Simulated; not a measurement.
# Bands by layer and vacuum level of monolayer YCBr, part 4 of 4

Aim: the bands that angle-resolved photoemission would see on monolayer YCBr, and the vacuum level.

DFT, LDA, plane-wave PAW, default files, scalar-relativistic.

So far. Step 2 (The crystal that the slab is cut from): At this lattice the functional leaves a pressure of -4.3 GPa, which narrows the bands against the functional's own equilibrium. At the Fermi level the DOS is 1.93 states/eV a cell, and on the broadened curves Y 4d holds 61 % of the total there.

## 4. Bands by layer (continued)

Regions along c: top from 12.0 to 18.2 Å, middle from 9.9 to 11.8 Å. The top region's edge passes close to a layer, so the weights are only a guide.

States with weight above 0.08 nearest the zero at S of the zone, within the window kept, -7.2 to 3.5 eV (levels that the program groups as degenerate share a row):

```
E (eV)  weight, total  weight, top  weight, middle
 -4.88           1.00         0.23            0.47
 -4.43           1.00         0.24            0.46
 -4.29           1.00         0.44            0.08
 -3.83           1.00         0.41            0.15
 -3.75           1.00         0.39            0.18
 -3.41           1.00         0.41            0.17
 -3.22           1.00         0.23            0.47
 -2.16           1.00         0.22            0.45
  1.86           1.00         0.38            0.17
  2.15           1.00         0.19            0.50
```

States with weight above 0.08 nearest the zero at Γ of the zone, within the window kept, -7.2 to 3.5 eV (levels that the program groups as degenerate share a row):

```
E (eV)  weight, total  weight, top  weight, middle
 -2.96           1.00         0.48            0.02
 -2.86           1.00         0.43            0.12
 -2.85           1.00         0.44            0.12
 -2.58           1.00         0.44            0.11
 -0.40           1.00         0.17            0.54
 -0.32           1.00         0.23            0.44
  1.03           1.00         0.27            0.34
  2.22           1.00         0.33            0.27
  2.96           1.00         0.35            0.16
  2.96           1.00         0.41            0.12
```

States with weight above 0.08 nearest the zero at N of the zone, within the window kept, -7.2 to 3.5 eV (levels that the program groups as degenerate share a row):

```
E (eV)  weight, total  weight, top  weight, middle
 -4.74           1.00         0.37            0.19
 -4.19           1.00         0.48            0.01
 -3.87           1.00         0.41            0.14
 -3.31           1.00         0.49            0.01
 -3.14           1.00         0.46            0.08
 -2.82           1.00         0.11            0.64
 -0.56           1.00         0.29            0.31
  2.29           1.00         0.37            0.18
  2.41           1.00         0.17            0.56
  2.99           1.00         0.12            0.64
```

States with weight above 0.08 nearest the zero at P of the zone, within the window kept, -7.2 to 3.5 eV (levels that the program groups as degenerate share a row):

```
E (eV)  weight, total  weight, top  weight, middle
 -4.74           1.00         0.37            0.19
 -4.19           1.00         0.48            0.01
 -3.87           1.00         0.41            0.14
 -3.31           1.00         0.49            0.01
 -3.14           1.00         0.46            0.08
 -2.82           1.00         0.11            0.64
 -0.56           1.00         0.29            0.31
  2.29           1.00         0.37            0.18
  2.41           1.00         0.17            0.56
  2.99           1.00         0.12            0.64
```

The largest force component on a free atom is 0.124 eV/Å. The relaxation held a dispersion term that this run leaves out, so the two needn't agree; the term doesn't enter the levels. At the Fermi level the DOS is 1.28 states/eV a cell, and on the broadened curves Y 4d holds 59 % of the total there.

## 5. Maps in the surface zone

Analysers record intensity over the zone at fixed energy, so the same weights are taken on a square grid of wave vectors.

input.yaml

```yaml
crystal:
  lattice:
    - [3.8182574419, -0.011213761, 0.0]
    - [2.0736480889, 3.2061190315, 0.0]
    - [0.0, 0.0, 21.6675556976]
  atoms:
    - { symbol: Br, position: [0.4840392606, 0.4840392606, 0.6526256391] }
    - { symbol: "Y", position: [0.1459801691, 0.1459801691, 0.5674524847] }
    - { symbol: C, position: [0.8434899703, 0.8434899703, 0.517718228] }
    - { symbol: C, position: [0.683459189, 0.683459189, 0.482281772] }
    - { symbol: "Y", position: [0.3809689903, 0.3809689903, 0.4325475153] }
    - { symbol: Br, position: [0.0429098987, 0.0429098987, 0.3473743609] }
kpoints:
  mp_grid: { grid: [12, 12, 1] }
scf:
  occupations: { method: fermi_dirac, width: 0.05 }
  n_extra_bands: 8
hamiltonian:
  xc: lda
  pseudopotentials: { kind: paw }
output:
  forces: true
  write_potential: true
  volumetric_format: []
  eigenstates:
    kpoints:
      - [0.2910855, 0.0168478, 0.0]
      - [0.3799608, 0.0651149, 0.0]
      - [0.4688362, 0.113382, 0.0]
      - [-0.4422885, 0.161649, 0.0]
      - [-0.3534132, 0.2099161, 0.0]
      - [-0.2645379, 0.2581832, 0.0]
      # [... 137 more points ...]
      - [-0.0888753, -0.0482671, 0.0]
      - [0.0, 0.0, 0.0]
    e_range: [-3.0, 1.5]
    unfold:
      supercell_matrix: [[1, 0, 0], [0, 1, 0], [0, 0, 1]]
      layers:
        axis: 3
        edges: [0.161532, 0.444242, 0.457656, 0.542344, 0.555758, 0.838468]
```

Started as:

```bash
> dft run input.yaml --threads 2 --pin off --max-ram 4096MiB --backend cpu --events-out ev --progress --plain --runs-dir out
```

Numbers of over 12 decimals in the logs are rounded to 6 here.

What it wrote:

```text
[...]
Crystal: 6 atoms, lattice volume = 265.753 Å³
Basis set: ecut = 420 eV, 5229 PW (Γ)
Bands: 30, of which v1, the nominal top of the filled ones, is band 22 counted from 1 (21 counted from 0)
Symmetry: 4 space group operations
[...]
k-points: 43 of 144
[...]
SCF iter   1: F=—  HF=-13371.532340 eV  |F-HF|=—  |Δ(HF+E_count)|=         —  Δρ=3.86e-3  dr2=3.02e-2  ethr=1.77e-3  ⟨swp⟩=9.0  Hψ=7667  notcnv=0  defer=8
[...]
SCF iter   7: F=-13371.527042 eV  HF=-13371.527042 eV  |F-HF|=9.93e-10  |Δ(HF+E_count)|=   7.77e-8  Δρ=1.34e-6  dr2=6.86e-9  ethr=2.27e-10  ⟨swp⟩=20.0  Hψ=11989  notcnv=0
SCF 1 converged in 7 iterations: F = -13371.527042 eV  dr2 = 6.86e-9
[...]
SCF converged after 7 iterations
Free energy (F): -13371.527042 eV
[...]
Internal energy: -13371.516273 eV  (E = F + TS)
E sigma→0 (E₀):  -13371.521657 eV
Entropy (-TS):   -0.010769 eV (-1.795 meV/atom)
Fermi energy:    1.328762 eV
[...]
--- Forces (eV/Å), atoms counted from 1 ---
  atom   1  Br     0.00817642     0.00443369     0.12432824
  atom   2  Y     -0.02907588    -0.01576649     0.01673560
  atom   3  C      0.05092250     0.02761289    -0.01061558
  atom   4  C     -0.05092250    -0.02761289     0.01061558
  atom   5  Y      0.02907588     0.01576649    -0.01673560
  atom   6  Br    -0.00817642    -0.00443369    -0.12432824
  max |Σ_I F_I| component: 6.94e-18 eV/Å
--- Band table (eV; the first three rows and the last of 43) ---
  k-point 0: bands = [... 18 lower, -1.5312, -1.5234, -1.2529, 0.9336, 1.0043, 2.3622, 3.5473, 4.2845, ... 4 higher]
  k-point 1: bands = [... 18 lower, -1.6784, -1.5190, -1.4508, 0.7762, 1.1135, 2.4666, 3.7804, 4.1263, ... 4 higher]
  k-point 2: bands = [... 18 lower, -2.0075, -1.7066, -1.6168, 0.3595, 1.4528, 2.7903, 3.8669, 4.3235, ... 4 higher]
  k-point 42: bands = [... 18 lower, -1.9857, -1.8115, -1.4923, 0.7721, 3.6182, 3.7402, 4.3196, 5.0824, ... 4 higher]
```

Wall time 43 s (2 threads of AMD EPYC 7R43, shared host); peak memory 0.93 GiB.

A(k, E = +0.00 eV), top over kx and ky. Zero: Fermi level; centre [0, 0, 0]; axes [1, 0, 0], [0, 1, 0].

Values in eV⁻¹, 12 rows by 16 columns, each cell a mean:
```
0.459 0.244 0.124 0.152 0.060 0.090 0.004 0.002 0.004 0.020 0.300 0.202 0.029 0.005 0.005 0.012
0.020 0.018 0.058 0.183 0.066 0.089 0.007 0.003 0.002 0.004 0.048 0.119 0.064 0.266 0.089 0.050
0.013 0.003 0.002 0.006 0.159 0.380 0.097 0.014 0.004 0.006 0.141 0.169 0.119 0.538 0.589 0.726
0.042 0.005 0.002 0.003 0.037 0.101 0.114 0.092 0.017 0.028 0.342 0.448 0.162 0.049 0.061 0.546
0.214 0.011 0.003 0.003 0.010 0.183 0.329 0.265 0.256 0.268 0.501 0.262 0.098 0.093 0.608 0.334
0.412 0.051 0.083 0.042 0.028 0.064 0.137 0.141 0.329 0.516 0.506 0.600 0.502 0.215 0.046 0.356
0.356 0.046 0.215 0.502 0.600 0.506 0.516 0.329 0.141 0.137 0.064 0.028 0.042 0.083 0.051 0.412
0.334 0.608 0.093 0.098 0.262 0.501 0.268 0.256 0.265 0.329 0.183 0.010 0.003 0.003 0.011 0.214
0.546 0.061 0.049 0.162 0.448 0.342 0.028 0.017 0.092 0.114 0.101 0.037 0.003 0.002 0.005 0.042
0.726 0.589 0.538 0.119 0.169 0.141 0.006 0.004 0.014 0.097 0.380 0.159 0.006 0.002 0.003 0.013
0.050 0.089 0.266 0.064 0.119 0.048 0.004 0.002 0.003 0.007 0.089 0.066 0.183 0.058 0.018 0.020
0.012 0.005 0.005 0.029 0.202 0.300 0.020 0.004 0.002 0.004 0.090 0.060 0.152 0.124 0.244 0.459
```
Columns: kx (Å⁻¹) from -1.17 to 1.17; rows upwards: ky (Å⁻¹) from -1.17 to 1.17.

A(k, E = -0.50 eV), top over kx and ky. Zero: Fermi level; centre [0, 0, 0]; axes [1, 0, 0], [0, 1, 0].

Ten even steps from '_' (0.003 eV⁻¹) to '@' (0.899 eV⁻¹):
```
______________________--__________
..::::________________..__==______
________--..__________..______..==
__________::______________________
____________..____________..++==__
____________..______++__::@@@@--__
==____________::__::____::==..____
__..__________--##..______________
________==****======****==________
______________..##--__________..__
____..==::____::__::____________==
__--@@@@::__++______..____________
__==++..____________..____________
______________________::__________
==..______..__________..--________
______==__..________________::::..
__________--______________________
```
Columns: kx (Å⁻¹) from -1.17 to 1.17; rows upwards: ky (Å⁻¹) from -1.17 to 1.17.

Levels are drawn here with a half width of 0.1 eV, so heights of A(k,E) don't compare between steps with other widths.

In the map at +0.00 eV the intensity peaks 1.38 Å⁻¹ from the map's centre (the map runs past the first zone), and 18 % of the points pass 30 % of that peak; the grid step of 0.15 Å⁻¹ is coarse against sharp contours.

## 6. Results

- work function: 4.75 eV

**Reading.** The Fermi level of monolayer YCBr lies 4.75 eV below the vacuum. At 1486.7 eV the valence spectrum has its highest listed peak within 13 eV at 4.0 eV (Br 4p), and the deeper Y 4p line at 22.4 eV is higher still (without the spin–orbit splitting that a measurement shows). The shell named is the one with most of the intensity, cross sections included, not always the one with most states there. In the main run, from 1486.7 eV towards hard X-rays the Br 4s share grows by 11 points, as its cross section falls more slowly with photon energy than those of the shells it gains on. The structure comes from a computed Materials Project entry, not from a measurement. Small or evenly spaced maxima in the DOS and spectra can be ripples of the k-mesh.

[Logs are printed without paths, hosts, clocks, repeated set-up lines and the standing remarks that a program may print on its own settings, such as how far it seeks lower states.]

[Hosts, paths, dates, database ids (printed as entryN), source tags and the programs' standing remarks are cut or masked in the printed files.]

[Maps of the electrostatic potential energy from the program leave out the sawtooth potential of an applied field or a dipole correction, so their vacuum need not be flat; work functions include it.]
